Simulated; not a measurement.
# AlN with a N vacancy: spectral function in the small cell's zone, part 3 of 4

How much of the parent's band structure survives the defect in AlN with a N vacancy?

DFT, PBE, plane-wave PAW, default files, scalar-relativistic.

So far, gap on the path (eV): step 2 (the host crystal) 4.21.

### 4. Unfolding onto the small cell

The supercell folds the bands of 8 small cells together. Projecting each state on the small cell's wave vectors undoes that and gives the initial-state part of what angle-resolved photoemission maps, without matrix elements.

File input.yaml:

```yaml
crystal:
  lattice:
    - [-4.6695, 2.695937082, 4.981]
    - [-4.6695, 2.695937082, -4.981]
    - [-3.113, -5.391874164, 4.981]
  atoms:
    - { symbol: Al, position: [0.1686969449, 0.1666506344, 0.4986008934] }
    - { symbol: Al, position: [0.6622305292, 0.6694628114, 0.5009256109] }
    - { symbol: Al, position: [0.5459279581, 0.288562591, 0.246175433] }
    - { symbol: Al, position: [0.0421033911, 0.792387158, 0.253824567] }
    - { symbol: Al, position: [0.9172978382, 0.418049741, 0.0013991066] }
    - { symbol: Al, position: [0.4131561401, 0.9185372005, -0.0009256109] }
    - { symbol: Al, position: [0.8017145471, 0.0474535711, 0.75], spin: 0.3 }
    - { symbol: Al, position: [0.2896028553, 0.5416626408, 0.75] }
    - { symbol: Al, position: [0.0720537247, 0.582627157, 0.5151794918], spin: 0.3 }
    - { symbol: Al, position: [0.5871521029, 0.0836544536, 0.4978903382] }
    - { symbol: Al, position: [0.4549605366, 0.7088665301, 0.2530810676] }
    - { symbol: Al, position: [0.9580416043, 0.2057854624, 0.2469189324] }
    - { symbol: Al, position: [0.8372332165, 0.8174476652, -0.0151794918], spin: 0.3 }
    - { symbol: Al, position: [0.3350424412, 0.3357641154, 0.0021096618] }
    - { symbol: Al, position: [0.7069139737, 0.4629568132, 0.75] }
    - { symbol: Al, position: [0.1996537808, 0.9672143623, 0.75], spin: 0.3 }
    - { symbol: "N", position: [0.3612909475, 0.9770382734, 0.4982004271] }
    - { symbol: "N", position: [0.8508250552, 0.4735167898, 0.496439575] }
    - { symbol: "N", position: [0.7386142035, 0.0907381709, 0.2382625312] }
    - { symbol: "N", position: [0.2268767347, 0.6024756397, 0.2617374688] }
    - { symbol: "N", position: [0.1094913747, 0.2288378463, 0.0017995729] }
    - { symbol: "N", position: [0.5972646301, 0.7270772149, 0.003560425] }
    - { symbol: "N", position: [0.4827871888, 0.3518240947, 0.75] }
    - { symbol: "N", position: [0.2796592674, 0.3887327323, 0.4963166655] }
    - { symbol: "N", position: [0.7757347888, 0.8939839773, 0.5045871937] }
    - { symbol: "N", position: [0.649176374, 0.5176818361, 0.2489179234] }
    - { symbol: "N", position: [0.1480942974, 0.0187639127, 0.2510820766] }
    - { symbol: "N", position: [0.0259759329, 0.6424160668, 0.0036833345] }
    - { symbol: "N", position: [0.5303219825, 0.1393967836, -0.0045871937] }
    - { symbol: "N", position: [0.9005704425, 0.277176209, 0.75] }
    - { symbol: "N", position: [0.3898685279, 0.7715908794, 0.75] }
magnetization:
  spin_polarized: true
kpoints:
  mp_grid: { grid: [4, 4, 4] }
scf:
  occupations: { method: fermi_dirac, width: 0.02 }
  n_extra_bands: 22
hamiltonian:
  xc: pbe
  pseudopotentials: { kind: paw }
output:
  forces: true
  stress: true
  dos:
    projected:
      site_lists:
        Al: [0, 1, 2, 3, 4, 5, 6, 7, 8, 9, 10, 11, 12, 13, 14, 15]
        "N": [16, 17, 18, 19, 20, 21, 22, 23, 24, 25, 26, 27, 28, 29, 30]
    de: 0.05
    e_range: [-30, 12]
    method: { smearing: { sigma: 0.1, scheme: gaussian } }
  eigenstates:
    kpoints:
      - [0.0, 0.0, 0.0]
      - [-0.05, -0.05, -0.1]
      - [-0.1, -0.1, -0.2]
      - [-0.15, -0.15, -0.3]
      - [-0.2, -0.2, -0.4]
      - [-0.25, -0.25, -0.5]
      # [... 38 more points ...]
      - [0.41666667, 0.41666667, 0.22222333]
      - [0.5, -0.5, 0.166668]
    e_range: [-7.0, 6.0]
    unfold: { supercell_matrix: [[-1, 1, 1], [-1, 1, -1], [-2, -2, 1]] }
```

On the command line:

```sh
$ dft run input.yaml --threads 4 --pin off --max-ram 10240MiB --backend cpu --events-out ev --progress --plain --runs-dir out
```

Numbers of over 12 decimals in the logs are rounded to 6 here.

What it wrote:

```text
[...]
Crystal: 31 atoms, lattice volume = 334.422 Å³
Basis set: ecut = 420 eV, 6523 PW (Γ), exchange–correlation on 100×100×108 points (8 copies of the dense FFT grid, shifted against one another)
Bands: 84, of which v1, the nominal top of the filled ones, is band 62 counted from 1 (61 counted from 0)
Symmetry: 2 space group operations
[...]
k-points: 24 of 64 (time reversal used)
[...]
Starting moments: Σ|m| = 1.2 μB on 4 of 31 sites
[...]
SCF iter   1: F=—  HF=-14419.008418 eV  |F-HF|=—  |Δ(HF+E_count)|=         —  Δρ=6.66e-2 (↑6.66e-2 ↓6.64e-2)  dr2=7.28e1  dr2_m=1.95e-2  M=0.481 μB ∫|m|=0.548 μB  β_m=0.30  ethr=3.10e-3  ⟨swp⟩=6.1  Hψ=17260  notcnv=0  defer=210
[...]
SCF iter  14: F=-14398.251499 eV  HF=-14398.251499 eV  |F-HF|=2.44e-10  |Δ(HF+E_count)|=   9.34e-9  Δρ=5.39e-7 (↑5.39e-7 ↓5.21e-7)  dr2=3.48e-9  dr2_m=9.56e-11  M=1.000 μB ∫|m|=1.065 μB  ethr=5.75e-11  ⟨swp⟩=3.1  Hψ=10251  notcnv=0
SCF 1 converged in 14 iterations: F = -14398.251499 eV  dr2 = 3.48e-9
[...]
NSCF: frozen V_eff on 46 k-points
SCF converged after 14 iterations
Magnetization: 1.0000 μB (62.0000 up, 61.0000 down)
Absolute magnetization: 1.0704 μB (∫|ρ↑−ρ↓|, with the PAW one-centre terms)
[...]
Per-site moments (μB) at R_I (Å): [(-0.000129841, 0.776545), (0.000246907, 0.779402), (0.00151691, 0.778638), (0.00151691, 0.778638), (-0.000129841, 0.776545), (0.000246907, 0.779402), (0.018071, 0.778704), (0.000186909, 0.779380), (0.022116, 0.783853), (0.00172999, 0.778811), (0.002092, 0.777463), (0.002092, 0.777463), (0.022116, 0.783853), (0.00172999, 0.778811), (0.00300702, 0.776597), (0.022376, 0.778350), (0.017 [...]
Free energy (F): -14398.251499 eV
[...]
Internal energy: -14398.251495 eV  (E = F + TS)
E sigma→0 (E₀):  -14398.251497 eV
Entropy (-TS):   -0.000004 eV (-0.000 meV/atom)
Fermi energy:    10.446643 eV
[...]
--- Forces (eV/Å), atoms counted from 1 ---
  atom   1  Al    -0.00153960     0.00496336    -0.00030387
  atom   2  Al    -0.00057850     0.00482712    -0.00232042
  atom   3  Al    -0.00343428    -0.01307690     0.00033830
  atom   4  Al     0.00960779     0.00951262     0.00033830
  atom   5  Al    -0.00506820    -0.00114835    -0.00030387
  atom   6  Al    -0.00446966    -0.00191256    -0.00232042
  atom   7  Al     0.00962123    -0.00555482    -0.00684029
  atom   8  Al    -0.00268991     0.00155302    -0.00529152
  atom   9  Al    -0.01260795     0.01112012    -0.00403014
  atom  10  Al    -0.00115925     0.00164527    -0.00356291
  atom  11  Al     0.00836464     0.00191957     0.01010760
  atom  12  Al     0.00251993    -0.00820377     0.01010760
  atom  13  Al    -0.01593428     0.00535874    -0.00403014
  atom  14  Al    -0.00200447     0.00018131    -0.00356291
  atom  15  Al     0.00535147    -0.00308967     0.01723432
  atom  16  Al     0.00328059    -0.00189405     0.00706923
  atom  17  N      0.00410248    -0.01494718     0.00064863
  atom  18  N     -0.01547027     0.00068808    -0.00151637
  atom  19  N     -0.00838270    -0.00321600     0.00220919
  atom  20  N     -0.00140621     0.00886763     0.00220919
  atom  21  N      0.01499588     0.00392074     0.00064863
  atom  22  N     -0.00833103     0.01305361    -0.00151637
  atom  23  N      0.00626288    -0.00361588    -0.00689278
  atom  24  N      0.01607761     0.00536707     0.01133542
  atom  25  N     -0.00056931    -0.00997945    -0.00373046
  atom  26  N     -0.00458088     0.00212758    -0.00685888
  atom  27  N     -0.00413298     0.00290337    -0.00685888
  atom  28  N      0.00339079    -0.01660715     0.01133542
  atom  29  N      0.00835781     0.00548277    -0.00373046
  atom  30  N     -0.00048702     0.00028118    -0.00981741
  atom  31  N      0.00091702    -0.00052944    -0.00008207
  max |Σ_I F_I| component: 1.17e-5 eV/Å
--- Stress (GPa, compression-positive) ---
        3.698558      -1.197855       1.196915
       -1.197855       2.315395      -0.691039
        1.196914      -0.691038       3.388035
  P = ⅓ Tr σ = 3.1340 GPa (31.340 kbar)
--- Band table (eV; the first three rows and the last of 48) ---
  k-point 0 ↑: bands = [... 58 lower, 6.5716, 6.5899, 6.7415, 10.1197, 10.9610, 11.2273, 11.6463, 12.3748, ... 18 higher]
  k-point 1 ↑: bands = [... 58 lower, 6.5041, 6.7064, 6.9850, 10.1942, 10.7925, 11.0658, 11.9741, 12.1998, ... 18 higher]
  k-point 2 ↑: bands = [... 58 lower, 6.3575, 6.6443, 7.1161, 10.2651, 10.7492, 11.1403, 12.0309, 12.0811, ... 18 higher]
  k-point 23 ↓: bands = [... 58 lower, 6.3754, 6.3831, 7.1804, 10.7025, 11.1189, 11.4771, 12.3364, 12.5155, ... 18 higher]
```

It took 3 min on 4 threads of Arm Neoverse V2, shared host; peak memory 1.8 GiB.

This step gave:

```yaml
pressure: 3.134 GPa
zero_of_energy: Fermi level
share_of_occupied_states_in_no_projected_shell: 0.0076 of the occupied states in the window
dos_at_the_fermi_level: 0.0881 states/eV/cell
```

A(k,E), total, spin up over k along the path and E. Zero: Fermi level.

Ten even steps from '_' (0.02 eV⁻¹) to '@' (3.92 eV⁻¹), each cell a mean:
```
__..::::......____......::--....__________..____________..++
......::::..____..________............__..::..__________::==
......::::..__....______..::..........::::::--..______..--::
..____..----::::..______..__..__....::::....::--..____::::__
____..____::==--::____....__________..________::--::----____
__..____________..::::::______..__..____________::==--______
::__________________..__________::..________________________
..______________________________....________________________
____________________________________________________________
____________________________________________________________
____________________________________________________________
____________________________________________________________
____________________________________________________________
____________________________________________________________
____________________________________________________________
::::....____________________..::::::......__________________
%%**++==::....____________..==++%%######++::..________......
**++::::--::::::..______..==--==******++####++--::::--======
..--==::::--::::--..__..==--::==::........++**%%@@@@**::....
__..--::::--====--==--==::::::::____..____..::::::::==::____
____..::__....::::==**--::..::______..______________..--____
____......__..::==::..--....::________::::..__________::::__
```
Columns: k along the path (Å⁻¹) from 0 to 5.65 (not evenly spaced); rows upwards: E (eV) from -6.7 to 4.56.

A(k,E), total, spin dn over k along the path and E. Zero: Fermi level.

Values in eV⁻¹, 12 rows by 16 columns, each cell a mean:
```
0.42 0.80 0.71 0.45 0.54 0.37 0.59 0.73 0.48 0.34 0.35 0.62 0.24 0.11 0.17 1.45
0.55 0.45 1.10 0.53 0.54 0.14 0.48 0.59 0.48 0.67 1.06 0.92 0.80 0.20 0.50 0.91
0.25 0.46 0.51 1.24 0.82 0.39 0.56 0.26 0.34 0.38 0.23 0.15 0.82 1.27 1.12 0.14
0.67 0.14 0.13 0.16 0.18 0.66 0.21 0.15 0.50 0.52 0.19 0.12 0.16 0.43 0.22 0.11
0.39 0.35 0.28 0.28 0.28 0.24 0.25 0.28 0.38 0.35 0.30 0.30 0.28 0.29 0.29 0.25
0.05 0.04 0.03 0.04 0.03 0.03 0.03 0.04 0.05 0.05 0.04 0.04 0.03 0.04 0.04 0.03
0.05 0.04 0.03 0.03 0.02 0.02 0.02 0.03 0.04 0.05 0.04 0.03 0.03 0.03 0.03 0.02
0.12 0.10 0.06 0.04 0.04 0.03 0.03 0.08 0.12 0.11 0.10 0.07 0.05 0.06 0.06 0.05
1.69 1.02 0.35 0.22 0.14 0.10 0.16 0.55 1.45 1.41 0.71 0.37 0.22 0.20 0.21 0.23
2.18 1.39 1.40 0.94 0.53 0.14 0.60 1.52 2.05 2.47 2.66 2.38 1.65 1.36 1.42 1.42
0.51 1.21 0.97 1.42 1.36 1.34 1.27 0.97 0.82 0.47 0.38 0.94 1.71 2.00 1.25 0.22
0.09 0.67 0.53 0.64 1.35 1.46 1.00 0.82 0.16 0.15 0.76 0.50 0.20 0.17 0.79 0.48
```
Columns: k along the path (Å⁻¹) from 0 to 5.65 (not evenly spaced); rows upwards: E (eV) from -6.7 to 4.56.

Peaks of A(k,E) at the labelled points: for each region the eleven nearest the zero at most, each over 6 % of that point's highest, less those above the energy where the solved bands run out; weight and spread sum the levels within three half widths or 0.3 eV, so near peaks share levels. Peaks of the spectral function:

```
point  weight on  E (eV)  A (1/eV)  weight near the peak  rms spread of levels (eV)
    Γ      total   -4.38     6.153                 3.501                      0.162
    Γ      total   -3.84     9.759                 5.702                      0.135
    Γ      total    1.22     3.625                 1.949                      0.138
    Γ      total    3.08     2.519                 1.346                      0.099
    Γ      total    3.82     1.173                 0.706                      0.208
    M      total   -6.46     2.073                 1.842                       0.21
    M      total   -5.32     4.825                 3.148                       0.14
    M      total   -4.22     3.327                 1.716                      0.102
    M      total    -0.5     0.312                 0.116                          0
    M      total    0.54     0.879                  0.62                       0.17
    M      total     2.4     4.873                   3.5                       0.17
    M      total    4.04     0.954                 0.733                      0.249
    K      total   -5.88     8.887                 5.276                      0.097
    K      total    0.66     0.671                 0.441                      0.193
    K      total    1.56     3.293                 1.942                      0.095
    K      total    4.26     0.993                  0.64                      0.175
    A      total    -6.6     3.358                 2.638                      0.193
    A      total    -4.1     12.26                 6.591                      0.076
    A      total    0.64     0.829                 0.788                      0.261
    A      total    0.92     0.757                 0.654                      0.187
    A      total    3.06     4.548                 2.748                       0.12
    A      total    3.98     0.791                 0.316                       0.14
    L      total   -4.96     10.58                 6.598                      0.124
    L      total    0.68     0.869                 0.638                      0.207
    L      total    1.84     4.423                 3.378                      0.182
    H      total    -4.3      5.36                 3.355                      0.151
    H      total    0.64     0.732                 0.557                      0.164
    H      total    3.94     5.454                 4.913                      0.237
    H      total    4.36     6.336                 5.165                      0.208
```

The DOS has structure finer than the step of the table below, so its rows give means over 1 eV, whole bins alone (the curve runs from -20.3 to 4.58 eV). Peaks (eV: height): total -16.1: 28.8, -8.2: 21.3, -4.3: 30.9, 2.7: 14.8; N 2p -8.2: 13.5, -4.3: 27.6; Al 3p -16.1: 7.26, 0.7: 5.18, 2.7: 7.57, 4.2: 4.62; Al 3s -16.6: 1.54, -8.3: 3.16, 0.7: 1.60, 4.2: 1.77; N 2s -16.1: 20.8.

DOS against E, zero at the Fermi level; means over each step; values in states/eV/cell:

| E (eV) | total | N 2p | Al 3p | Al 3s | N 2s |
| --- | --- | --- | --- | --- | --- |
| -19 | 0.151 | 5.0e-4 | 0.0167 | 0.0601 | 0.0733 |
| -18 | 4.25 | 0.0391 | 1.15 | 0.945 | 2.11 |
| -17 | 12.4 | 0.107 | 3.53 | 1.26 | 7.47 |
| -16 | 13.2 | 0.0398 | 3.36 | 0.432 | 9.32 |
| -15 | 0 | 0 | 0 | 0 | 0 |
| -14 | 0 | 0 | 0 | 0 | 0 |
| -13 | 0 | 0 | 0 | 0 | 0 |
| -12 | 0 | 0 | 0 | 0 | 0 |
| -11 | 0 | 0 | 0 | 0 | 0 |
| -10 | 0.0210 | 0.0106 | 0.00607 | 0.00390 | 3.9e-4 |
| -9 | 9.04 | 5.35 | 1.91 | 1.54 | 0.213 |
| -8 | 15.6 | 9.99 | 2.56 | 2.21 | 0.723 |
| -7 | 11.2 | 7.63 | 1.88 | 1.06 | 0.530 |
| -6 | 15.3 | 11.5 | 2.49 | 0.811 | 0.320 |
| -5 | 23.7 | 19.7 | 2.98 | 0.542 | 0.202 |
| -4 | 15.6 | 13.9 | 1.25 | 0.133 | 0.0406 |
| -3 | 1.61 | 0.766 | 0.690 | 0.109 | 0.00976 |
| -2 | 0 | 0 | 0 | 0 | 0 |
| -1 | 0.359 | 0.0760 | 0.172 | 0.0661 | 0.0285 |
| 0 | 2.20 | 0.375 | 1.08 | 0.391 | 0.232 |
| 1 | 3.54 | 0.586 | 1.80 | 0.565 | 0.353 |
| 2 | 7.12 | 0.754 | 3.79 | 0.461 | 1.06 |
| 3 | 13.1 | 1.77 | 6.57 | 0.967 | 1.98 |
| 4 | 9.00 | 1.29 | 4.01 | 1.23 | 1.09 |

Simulated valence spectra by photon energy, shown to 13 eV, since a deeper line would dwarf them at some energies; the 100 % can be that line's tail at the edge; this run's widths, added to any smearing of the DOS itself: Gaussian 0.35 eV, Lorentzian 0.05 eV plus 0.03 an eV of depth. Intensity against binding energy, zero at the Fermi level; values in % of the maximum within 13 eV:

```csv
binding energy (eV),21.2 eV,40.8 eV,1486.7 eV,5414.7 eV,8047.8 eV
-1.0,0.252,0.270,0.532,0.453,0.435
-0.5,0.306,0.328,0.662,0.572,0.552
0.0,0.707,0.831,3.53,3.41,3.37
0.5,1.97,2.48,14.2,13.9,13.8
1.0,0.660,0.721,1.83,1.67,1.63
1.5,0.732,0.761,1.02,0.843,0.812
2.0,1.02,1.05,1.19,0.953,0.916
2.5,1.61,1.65,1.64,1.27,1.22
3.0,4.87,5.03,5.56,4.45,4.33
3.5,14.7,15.0,11.9,8.79,8.49
4.0,60.3,60.1,21.3,9.42,8.34
4.5,99.6,99.6,41.9,21.9,20.0
5.0,82.6,83.1,46.7,30.2,28.6
5.5,65.5,66.3,49.7,36.9,35.5
6.0,49.1,50.0,49.1,40.4,39.4
6.5,40.6,41.8,54.8,48.2,47.2
7.0,33.4,35.0,59.3,54.3,53.4
7.5,35.4,37.3,77.0,73.3,72.5
8.0,40.6,42.8,91.7,90.2,89.8
8.5,41.2,43.2,91.9,93.1,93.3
9.0,23.3,24.5,56.1,58.0,58.4
9.5,6.95,7.38,18.4,18.8,18.8
10.0,2.15,2.34,6.39,6.16,6.09
10.5,1.19,1.35,4.46,4.11,4.01
11.0,0.802,0.959,3.99,3.57,3.44
11.5,-,0.762,4.05,3.55,3.39
12.0,-,0.658,4.47,3.86,3.66
12.5,-,0.614,5.27,4.49,4.24
```

Maxima picked by a test of local sharpness, so broad peaks and shoulders can be missing; peaks within 0.45 eV of a curve's cut are left out. Valence peaks, by row:

```csv
photon energy (eV),binding energy (eV),height (% of the maximum within 13 eV),main shell,its share (%)
21.2,8.25,44.81,N 2p,98.2
21.2,4.5,100,N 2p,99.8
40.8,16.35,23.66,N 2s,91.47
40.8,8.25,47.06,N 2p,92.53
40.8,4.5,100,N 2p,98.76
1487,16.35,462.2,N 2s,93.88
1487,8.25,100,Al 3s,58.47
1487,5.65,50.27,Al 3s,37.5
1487,3.4,12.36,Al 3s,45.26
1487,0.45,14.84,Al 3s,51.28
5415,16.35,383.5,N 2s,92.53
5415,8.3,100,Al 3s,75.68
5415,3.35,9.69,Al 3s,75.07
5415,0.45,14.58,Al 3s,66.85
8048,16.35,357.7,N 2s,91.93
8048,8.3,100,Al 3s,78.4
8048,3.35,9.442,Al 3s,79.82
8048,0.45,14.44,Al 3s,69.94
```

(Continued in part 4 of 4.)

[Logs are printed without paths, hosts, clocks, repeated set-up lines and the standing remarks that a program may print on its own settings, such as how far it seeks lower states.]

[Hosts, paths, dates, database ids (printed as entryN), source tags and the programs' standing remarks are cut or masked in the printed files.]

[Maps of the electrostatic potential energy from the program leave out the sawtooth potential of an applied field or a dipole correction, so their vacuum need not be flat; work functions include it.]
